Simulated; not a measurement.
# Preparing ZnO (P6_3mc) as a host crystal

Aim: the runs on the perfect crystal ZnO (P6_3mc) that a defect calculation needs first.

Program: an electronic-structure code. Level of theory: plane-wave PAW DFT, LDA; relaxation of the host's cell and atoms, in the first sound run; inputs show where later runs differ. Results are calculated unless marked as measured.

## 1. The starting structure

The structure is hexagonal, space group P6_3mc (No. 186). The conventional cell has a = 3.230 Å, b = 3.230 Å, c = 5.215 Å, α = 90.00°, β = 90.00°, γ = 120.00°. Nearest to Zn lie 4 O at 1.97 to 1.98 Å. Nearest to O lie 4 Zn at 1.97 to 1.98 Å. Farther neighbours and most contacts between anions are not listed.

## 2. Host cell relaxation

Cell and atoms are relaxed together, until forces and stress fall under their thresholds.

The input, cell/input.yaml:

```yaml
crystal:
  lattice:
    - [3.2299241, 0.0, 0.0]
    - [-1.614962, 2.7971963, 0.0]
    - [0.0, 0.0, 5.2145189]
  atoms:
    - { symbol: Zn, position: [0.66666667, 0.33333333, 0.4985413] }
    - { symbol: Zn, position: [0.33333333, 0.66666667, 0.9985413] }
    - { symbol: O, position: [0.33333333, 0.66666667, 0.3774587] }
    - { symbol: O, position: [0.66666667, 0.33333333, 0.8774587] }
basis:
  ecutwfc: 420
  xc_grid: 2
hamiltonian:
  xc: lda
kpoints:
  mp_grid: { grid: [10, 10, 6] }
scf:
  occupations: { method: fixed }
  max_iter: 100
relax:
  f_tol: 0.005
  max_steps: 60
  cell: {}
output:
  forces: true
  stress: true
checkpoint:
  write: "../cell.run"
  compress: false
  write_wavefunctions: false
  write_every: 100000
```

Launch:

```console
> dft run input.yaml --threads 4 --pin off --max-ram 7536MiB --backend cpu --events-out ev --progress --plain --runs-dir out
```

Numbers of over 12 decimals in the logs are rounded to 6 here.

The log of the run:

```text
[... repeated set-up lines and file paths are left out, and long positions are rounded to six places ...]
Engine: dft, aarch64-unknown-linux-gnu
Pseudopotentials: kind: paw
Pseudopotential: Zn, paw, valence charge 12, recommended cutoff 420 eV (normal), Zn.paw
Pseudopotential: O, paw, valence charge 6, recommended cutoff 420 eV (normal), O.paw
Functional definition: SPW92
  exchange = slater_x
  correlation = pw_c
Crystal: 4 atoms, lattice volume = 47.112 Å³
Basis set: ecut = 420 eV, 941 PW (Γ), exchange–correlation on 48×48×72 points (8 copies of the dense FFT grid, shifted against one another)
Bands: 22, of which v1, the nominal top of the filled ones, is band 18 counted from 1 (17 counted from 0)
Symmetry: 12 space group operations
Space group: P63mc (ITA 186), of the structure as read, at distance tolerance 3.6e-5 Å
k-points: 56 of 600 (time reversal used)
Non-local potential: Zn, projectors of the file, l = 0: 2, l = 1: 2, l = 2: 3, l = 3: 1
Non-local potential: O, projectors of the file, l = 0: 2, l = 1: 2, l = 2: 1
PAW form: soft (Blöchl's): semilocal exchange-correlation on the pseudo side does not see the compensation charge
PAW frozen core: Zn, regenerated for the run's functional, and the local potential with it (the file was generated under x = pbe(κ = 0.804, μ = 0.219515), c = pbe(β = 0.066725))
PAW frozen core: O, regenerated for the run's functional, and the local potential with it (the file was generated under x = pbe(κ = 0.804, μ = 0.219515), c = pbe(β = 0.066725))
PAW one-centre angular grid: Zn, 590 points (default); XC on 64 Gauss nodes
PAW one-centre angular grid: O, 110 points (default); XC on 64 Gauss nodes
Initial density: superposition of atomic densities (neutral atoms: chi_scale 0, normalization atom), corrected by the library's trained network
Initial wavefunctions: pseudopotential atomic-orbital guess
Functional: x = slater, c = lda
SCF iter   1: F=—  HF=-7603.943504 eV  |F-HF|=—  |Δ(HF+E_count)|=         —  Δρ=1.87e-2  dr2=1.40e-1  ethr=1.77e-3  ⟨swp⟩=5.0  Hψ=4837  notcnv=0  defer=109
preconditioner: auto → Resta (q_TF=auto, 2.609 Å⁻¹)  ε∞=7.7  [insulator: Δε(μ)=0.561 eV  Ē_g=12.572 eV  n_scr=22 (ndim 8)  ℏωp=32.5 eV  f_vac=0.032  ε∞_Penn≈7.7]
SCF iter   2: F=—  HF=-7603.907572 eV  |F-HF|=—  |Δ(HF+E_count)|=   3.59e-2  Δρ=3.83e-3  dr2=2.64e-3  ethr=3.88e-4  ⟨swp⟩=3.0  Hψ=2797  notcnv=0  defer=110
SCF iter   3: F=—  HF=-7603.906839 eV  |F-HF|=—  |Δ(HF+E_count)|=   7.33e-4  Δρ=2.09e-3  dr2=1.17e-3  ethr=7.33e-6  ⟨swp⟩=2.1  Hψ=1406  notcnv=0  defer=112
SCF iter   4: F=—  HF=-7603.906489 eV  |F-HF|=—  |Δ(HF+E_count)|=   3.50e-4  Δρ=5.54e-4  dr2=7.97e-5  ethr=3.24e-6  ⟨swp⟩=3.0  Hψ=2341  notcnv=0  defer=112
SCF iter   5: F=—  HF=-7603.906450 eV  |F-HF|=—  |Δ(HF+E_count)|=   3.85e-5  Δρ=1.73e-4  dr2=1.23e-5  ethr=2.21e-7  ⟨swp⟩=2.0  Hψ=2136  notcnv=0  defer=10
SCF iter   6: F=—  HF=-7603.906455 eV  |F-HF|=—  |Δ(HF+E_count)|=   4.50e-6  Δρ=2.40e-5  dr2=3.13e-7  ethr=3.41e-8  ⟨swp⟩=2.3  Hψ=2159  notcnv=0  defer=9
SCF iter   7: F=-7603.906455 eV  HF=-7603.906455 eV  |F-HF|=1.12e-8  |Δ(HF+E_count)|=   1.18e-7  Δρ=8.49e-6  dr2=3.51e-8  ethr=2.78e-10  ⟨swp⟩=4.1  Hψ=4481  notcnv=0
SCF 1 converged in 7 iterations: F = -7603.906455 eV  dr2 = 3.51e-8
  greatest PAW one-centre occupation: 0.987 electrons in one spin orbital (limit 2), on the Zn atom at site 1 (counted from 0), in its partial waves of l = 2
relax step   1: F+E_penalty+E_count = -7603.90645504 eV  Δ(F+E_penalty+E_count) = +0.000e0 eV  max|allowed force component| = 2.105e-3 eV/Å  Δτ_max = 0.0000 Å  P = -5.724 GPa  Ω = 47.112 Å³  (7 SCF iters, dr2 threshold 1.00e-7 eV, accepted)
[... the SCF cycles and remarks between the steps are left out from here to the last step ...]
relax step   2: F+E_penalty+E_count = -7603.93658514 eV  Δ(F+E_penalty+E_count) = -3.013e-2 eV  max|allowed force component| = 2.774e-3 eV/Å  Δτ_max = 0.0002 Å  P = -2.742 GPa  Ω = 46.181 Å³  energy of the carried Pulay correction = +5.404e-3 eV  (6 SCF iters, dr2 threshold 4.00e-7 eV, accepted)
relax step   3: F+E_penalty+E_count = -7603.94820881 eV  Δ(F+E_penalty+E_count) = -1.162e-2 eV  max|allowed force component| = 6.580e-3 eV/Å  Δτ_max = 0.0003 Å  P = +0.164 GPa  Ω = 45.358 Å³  energy of the carried Pulay correction = +1.027e-2 eV  (6 SCF iters, dr2 threshold 4.00e-7 eV, accepted)
relax step   4: F+E_penalty+E_count = -7603.94796873 eV  Δ(F+E_penalty+E_count) = +2.401e-4 eV  max|allowed force component| = 6.016e-3 eV/Å  Δτ_max = 0.0003 Å  P = -0.003 GPa  Ω = 45.403 Å³  energy of the carried Pulay correction = +1.000e-2 eV  (4 SCF iters, dr2 threshold 8.85e-8 eV, accepted)
relax step   5: F+E_penalty+E_count = -7603.94798369 eV  Δ(F+E_penalty+E_count) = -1.496e-5 eV  max|allowed force component| = 2.302e-3 eV/Å  Δτ_max = 0.0010 Å  P = -0.001 GPa  Ω = 45.402 Å³  energy of the carried Pulay correction = +1.001e-2 eV  (6 SCF iters, dr2 threshold 2.26e-9 eV, accepted)
relax step   6: F+E_penalty+E_count = -7603.93969721 eV  Δ(F+E_penalty+E_count) = +8.286e-3 eV  max|allowed force component| = 2.260e-3 eV/Å  Δτ_max = 0.0000 Å  P = -0.289 GPa  Ω = 45.402 Å³  stress off target by 3.08e-1 GPa  SCF on the basis re-selected at this cell (its energy is not comparable with the rows above)  (7 SCF iters)
relax step   7: F+E_penalty+E_count = -7603.94022566 eV  Δ(F+E_penalty+E_count) = -5.284e-4 eV  max|allowed force component| = 2.349e-4 eV/Å  Δτ_max = 0.0000 Å  P = -0.006 GPa  Ω = 45.324 Å³  energy of the carried Pulay correction = +4.557e-4 eV  (4 SCF iters, dr2 threshold 2.38e-7 eV, accepted)
iter 1 solved again at ethr=1.80e-7 eV; its pass at ethr=3.10e-3 eV (dr2=6.49e-5 eV) is discarded
SCF iter   1: F=—  HF=-7603.939784 eV  |F-HF|=—  |Δ(HF+E_count)|=         —  Δρ=2.88e-5  dr2=1.59e-7  ethr=1.80e-7  ⟨swp⟩=3.0  Hψ=8091  notcnv=0  defer=108
SCF iter   2: F=—  HF=-7603.939785 eV  |F-HF|=—  |Δ(HF+E_count)|=   7.12e-7  Δρ=1.16e-5  dr2=3.36e-8  ethr=4.42e-10  ⟨swp⟩=2.0  Hψ=2195  notcnv=0  defer=19
SCF iter   3: F=—  HF=-7603.939785 eV  |F-HF|=—  |Δ(HF+E_count)|=  6.94e-10  Δρ=8.71e-6  dr2=1.84e-8  ethr=9.34e-11  ⟨swp⟩=2.0  Hψ=2101  notcnv=0  defer=19
SCF iter   4: F=—  HF=-7603.939785 eV  |F-HF|=—  |Δ(HF+E_count)|=  8.91e-10  Δρ=1.36e-6  dr2=5.18e-10  ethr=5.12e-11  ⟨swp⟩=2.0  Hψ=2127  notcnv=0  defer=19
SCF iter   5: F=—  HF=-7603.939785 eV  |F-HF|=—  |Δ(HF+E_count)|=  2.76e-10  Δρ=5.28e-7  dr2=1.03e-10  ethr=1.44e-12  ⟨swp⟩=3.0  Hψ=2239  notcnv=0  defer=19
SCF iter   6: F=-7603.939785 eV  HF=-7603.939785 eV  |F-HF|=1.36e-11  |Δ(HF+E_count)|=  1.09e-11  Δρ=2.23e-7  dr2=1.78e-11  ethr=1.00e-12  ⟨swp⟩=4.0  Hψ=4453  notcnv=0
SCF 8 converged in 6 iterations: F = -7603.939785 eV  dr2 = 1.78e-11
relax step   8: F+E_penalty+E_count = -7603.93978511 eV  Δ(F+E_penalty+E_count) = +4.405e-4 eV  max|allowed force component| = 2.622e-4 eV/Å  Δτ_max = 0.0000 Å  P = -0.012 GPa  Ω = 45.324 Å³  stress off target by 1.76e-2 GPa  SCF on the basis re-selected at this cell (its energy is not comparable with the rows above)  (6 SCF iters)
basis re-selected at this cell: Δ(F+E_penalty+E_count) = +4.405e-4 eV, ΔP = -0.006 GPa vs the last step (what re-selecting the basis moved, of the pressure what is left beyond the Pulay correction that the steps carried, after the strain that the cell walked [...]
SCF converged after 6 iterations
Free energy (F): -7603.939785 eV
Harris-Foulkes:  -7603.939785 eV  (|F-HF|=1.36e-11)
Internal energy: -7603.939785 eV  (E = F + TS)
E sigma→0 (E₀):  -7603.939785 eV
Fermi energy:    7.535202 eV
--- Per-component energies (eV) ---
  E_band       = 69.707156
  E_kinetic    = 612.154589
  E_local      = -3933.198932  (includes V_loc(G=0)·N_el)
  E_nonlocal   = 1344.261629
  E_hartree    = 1610.506431
  E_xc         = -414.683243
  E_vxc        = -291.891661  (∫ρ·V_xc dr)
  E_paw        = -3814.697325  (= ΣΔE_a)
  E_vpaw       = -882.635419  (= ΣTr[D̂ρ^β])
  E_aug_tail   = 0.004368  (compensation charges beyond the density's cutoff)
  E_ewald      = -3011.595428
  E_core_change = 3.308126  (= ΣΔE_core)
  E_smearing   = -0.000000  (= −TS)
  E_closure    = -0.000000  (closes the sum)
  Σ components = -7603.939785   (vs F -7603.939785, Δ=0.00e0)
--- Forces (eV/Å), atoms counted from 1 ---
  atom   1  Zn    -0.00000000    -0.00000000     0.00026224
  atom   2  Zn     0.00000000     0.00000000     0.00026224
  atom   3  O     -0.00000000    -0.00000000    -0.00026217
  atom   4  O      0.00000000     0.00000000    -0.00026217
  max |Σ_I F_I| component: 1.38e-7 eV/Å
--- Stress (GPa, compression-positive) ---
       -0.009615      -0.000000       0.000000
        0.000000      -0.009615      -0.000000
        0.000000      -0.000000      -0.017614
  P = ⅓ Tr σ = -0.0123 GPa (-0.123 kbar)
--- Relaxed structure (6 steps of the walk, 6 accepted, 2 SCFs on fresh bases) ---
  F+E_penalty+E_count = -7603.93978511 eV   max|allowed force component| = 2.622e-4 eV/Å   (the final SCF, on the basis selected at the relaxed cell)
  cell:  # Å, volume = 45.3240 Å³
    - [3.186903, -2.8483009948716394e-8, -1.5012174054277916e-18]
    - [-1.593451, 2.759939, 7.506086910942927e-19]
    - [-2.4236255476249548e-18, 0, 5.152994]
  atoms:
    - { symbol: Zn, position: [0.666667, 0.333333, 0.498807] }
    - { symbol: Zn, position: [0.333333, 0.666667, 0.998807] }
    - { symbol: O, position: [0.333333, 0.666667, 0.377193] }
    - { symbol: O, position: [0.666667, 0.333333, 0.877193] }
```

Run time: 16 s. Hardware: 4 threads of Arm Neoverse N1, shared host; peak memory 0.39 GiB.

Step by step:

```
step  energy less that of the first step (eV)  largest force component (eV/Å)  pressure (GPa)  volume (Å³)
   1                                   0.0000                          0.0021           -5.72        47.11
   2                                  -0.0301                          0.0028           -2.74        46.18
   3                                  -0.0418                          0.0066            0.16        45.36
   4                                  -0.0415                          0.0060            0.00        45.40
   5                                  -0.0415                          0.0023            0.00        45.40
   6                                  -0.0332                          0.0023           -0.29        45.40
   7                                  -0.0338                          0.0002           -0.01        45.32
  8*                                  -0.0333                          0.0003           -0.01        45.32
```

Relaxation steps marked * repeat the geometry before them on a plane-wave basis chosen anew for their cell, so energy and pressure can jump there. The log counts 2 steps on a newly chosen plane-wave basis, not all of them marked here; energy and pressure can jump at such steps.

The run keeps the 12 symmetry operations that it works with, so distortions that break them were not tested.

```
conventional cell, symmetrised  before  after  change
                         a (Å)   3.230  3.187  -1.3 %
                         b (Å)   3.230  3.187  -1.3 %
                         c (Å)   5.215  5.153  -1.2 %
              volume (Å³/atom)   11.78  11.33  -3.8 %
```

The relaxed structure:

```xyz
4
Lattice="3.1869 0.0000 0.0000 -1.5935 2.7599 0.0000 0.0000 0.0000 5.1530" Properties=species:S:1:pos:R:3 pbc="T T T"
Zn    1.5935    0.9200    2.5704
Zn    0.0000    1.8400    5.1468
O     0.0000    1.8400    1.9437
O     1.5935    0.9200    4.5202
```

Numbers from this step:

```yaml
pressure: -0.01228 GPa
```

The relaxation ends with a largest force component of 2.6e-4 eV/Å and a pressure of -0.01 GPa.

## 3. Dielectric tensors of the host

The response to a uniform electric field gives the electronic dielectric tensor.

This step: plane-wave PAW DFPT, PBEsol; dielectric tensors, Born charges and zone-centre modes of the host.

The input, eps/input.yaml:

```yaml
crystal:
  lattice:
    - [3.1869028172, -2.85e-08, 0.0]
    - [-1.5934513839, 2.7599388133, 0.0]
    - [0.0, 0.0, 5.1529936925]
  atoms:
    - { symbol: Zn, position: [0.6666666667, 0.3333333333, 0.4988071675] }
    - { symbol: Zn, position: [0.3333333333, 0.6666666667, 0.9988071675] }
    - { symbol: O, position: [0.3333333333, 0.6666666667, 0.3771928325] }
    - { symbol: O, position: [0.6666666667, 0.3333333333, 0.8771928325] }
basis:
  ecutwfc: 420
hamiltonian:
  xc: pbesol
kpoints:
  mp_grid: { grid: [9, 9, 5] }
scf:
  occupations: { method: fixed }
  max_iter: 100
phonons:
  method: dfpt
  dielectric: true
  rigid_motions: translations
```

The log of the run:

```text
[...]
Crystal: 4 atoms, lattice volume = 45.324 Å³
Basis set: ecut = 420 eV, 881 PW (Γ), exchange–correlation on 48×48×72 points (8 copies of the dense FFT grid, shifted against one another)
Bands: 22, of which v1, the nominal top of the filled ones, is band 18 counted from 1 (17 counted from 0)
Symmetry: 12 space group operations
k-points: 115 of 405 (irreducible under 2 space group operations, time reversal used)
[...]
SCF iter   1: F=—  HF=-7684.248409 eV  |F-HF|=—  |Δ(HF+E_count)|=         —  Δρ=1.57e-2  dr2=8.84e-2  ethr=1.77e-3  ⟨swp⟩=5.2  Hψ=10181  notcnv=0  defer=221
[...]
SCF iter  10: F=-7684.224939 eV  HF=-7684.224939 eV  |F-HF|=2.73e-12  |Δ(HF+E_count)|=  7.55e-11  Δρ=9.28e-8  dr2=4.66e-12  ethr=1.00e-12  ⟨swp⟩=5.0  Hψ=11268  notcnv=0
SCF 1 converged in 10 iterations: F = -7684.224939 eV  dr2 = 4.66e-12
[...]
NSCF: frozen V_eff on 6 k-points
DFPT response loops at Γ: preconditioner auto → Resta (q_TF=auto, 2.626 Å⁻¹)  ε∞=8.9 (no band partly filled); β = 1.00, the filter's whole step (`scf.mixing.beta` (0.50) is not read by the response loops at its default; [...]
── the response to a field inside a basis, on 12×12×8 k-points: an SCF that follows is theirs, and a resumed run solves both again ──
Bands: 19, of which v1, the nominal top of the filled ones, is band 18 counted from 1 (17 counted from 0)
k-points: 168
[...]
Eigensolver: Dense (168 Hₖ)
SCF iter   1: F=—  HF=-7684.228464 eV  |F-HF|=—  |Δ(HF+E_count)|=         —  Δρ=6.93e-4  dr2=4.02e-5  ethr=1.00e-1
[...]
SCF iter   5: F=-7684.228467 eV  HF=-7684.228467 eV  |F-HF|=4.65e-8  |Δ(HF+E_count)|=   2.79e-8  Δρ=9.46e-6  dr2=1.05e-8  ethr=5.50e-10
SCF 1 converged in 5 iterations: F = -7684.228467 eV  dr2 = 1.05e-8
[...]
WARN: field response: ε∞ stands inside a basis, on 12×12×8 points; [...]
SCF converged after 10 iterations
Free energy (F): -7684.224939 eV
[...]
Internal energy: -7684.224939 eV  (E = F + TS)
E sigma→0 (E₀):  -7684.224939 eV
Fermi energy:    7.829600 eV
[...]
--- Band table (eV; the first three rows and the last of 115) ---
[...]
[... further k-points left out ...]
--- Phonons (Γ-DFPT): 4 representative perturbations + reference, on 115 of 405 k-points (Σ response iterations 15) ---
  k mesh reduced under 2 symmetry operations, with k and −k counted as one. Each operation leaves every solved perturbation unchanged. A smaller set is not considered because the run solves the response to a homogeneous field
  ASR residual: 3.539e-5 → 0.000e0 eV/Å²; symmetrization residual: 6.715e-6 eV/Å²
  ASR residual per site (eV/Å²): 1.39e-5 1.39e-5 3.54e-5 3.54e-5
  Γ frequencies (cm⁻¹): 0.00 0.00 0.00 81.31 81.31 260.49 400.19 418.25 418.25 452.16 452.16 559.65
  ε∞ (high-frequency dielectric tensor):
        5.166972    -0.000000    -0.000000
       -0.000000     5.166972    -0.000000
       -0.000000    -0.000000     5.220108
  ε⁰ (static dielectric tensor: ions relaxed, cell fixed):
        9.385437    -0.000000     0.000000
       -0.000000     9.385437    -0.000000
        0.000000    -0.000000    10.085806
  ε⁰ − ε∞ (ionic part):
        4.218465    -0.000000     0.000000
       -0.000000     4.218465    -0.000000
        0.000000    -0.000000     4.865698
  softest optical mode at Γ: 81.31 cm⁻¹; the repairs (sum rule, projections) moved no ω² at Γ by more than (1.40 cm⁻¹)²
  Born effective charges Z* (e; rows j = field, columns β = displacement):
    site 0:
         2.09010   -0.00000   -0.00000
        -0.00000    2.09010   -0.00000
         0.00000   -0.00000    2.14777
    site 1:
         2.09010   -0.00000   -0.00000
        -0.00000    2.09010   -0.00000
         0.00000   -0.00000    2.14777
    site 2:
        -2.09010    0.00000   -0.00000
         0.00000   -2.09010    0.00000
         0.00000    0.00000   -2.14777
    site 3:
        -2.09010    0.00000    0.00000
         0.00000   -2.09010    0.00000
        -0.00000    0.00000   -2.14777
  Z* charge neutrality: 2.998e-3 e pre-enforcement
  solved inside a basis spanned on kpoints, on 12×12×8 k-points transformed towards the longest dipole: ε∞ is read to err by 1.8e-2, Z* by 1.4e-2 e (field_mesh: kpoints solves on kpoints); Z* is corrected for what the basis lacks
  optical modes at Γ without the LO–TO term, one row a degenerate level:
      ω (cm⁻¹)  modes    IR ((D/Å)²/amu)
         81.31      2             0.0000
        260.49      1             0.0000
        400.19      1            16.5594
        418.25      2            31.3641
        452.16      2             0.0000
        559.65      1             0.0000
  optical modes at Γ + LO–TO along q̂ = [1.0000, 0.0000, 0.0000]:
      ω (cm⁻¹)  modes    IR ((D/Å)²/amu)
         81.31      2             0.0000
        260.49      1             0.0000
        400.19      1            16.5594
        418.25      1            15.6820
        452.16      2             0.0000
        559.65      1             0.0000
        563.70      1            15.6820
  optical modes at Γ + LO–TO along q̂ = [0.0000, 1.0000, 0.0000]:
      ω (cm⁻¹)  modes    IR ((D/Å)²/amu)
         81.31      2             0.0000
        260.49      1             0.0000
        400.19      1            16.5594
        418.25      1            15.6820
        452.16      2             0.0000
        559.65      1             0.0000
        563.70      1            15.6820
  optical modes at Γ + LO–TO along q̂ = [0.0000, 0.0000, 1.0000]:
      ω (cm⁻¹)  modes    IR ((D/Å)²/amu)
         81.31      2             0.0000
        260.49      1             0.0000
        418.25      2            31.3641
        452.16      2             0.0000
        556.26      1            16.5594
        559.65      1             0.0000
```

It took 85 s on 4 threads; peak memory 1.1 GiB; 5.3 min of CPU time.

The column dr2 measures how far the density is from self-consistency, as an energy; F and HF (Harris–Foulkes) agree once it is small.

Electronic dielectric tensor:

```
5.17 0.00 0.00
0.00 5.17 0.00
0.00 0.00 5.22
```

Static dielectric tensor:

```
 9.39  0.00  0.00
 0.00  9.39  0.00
 0.00  0.00 10.09
```

The principal values of the electronic dielectric tensor are 5.17, 5.17 and 5.22. The principal values of the static dielectric tensor are 9.39, 9.39 and 10.09.

[end of part 1 of 3]

[Logs are printed without paths, hosts, clocks, repeated set-up lines and the standing remarks that a program may print on its own settings, such as how far it seeks lower states.]

[Hosts, paths, dates, database ids (printed as entryN), source tags and the programs' standing remarks are cut or masked in the printed files.]

[Runs of the host that timed out are not shown.]

[For some hosts the program warned that the k-mesh of the response run may be too coarse for force constants and the static dielectric constant; such warnings are not always shown.]
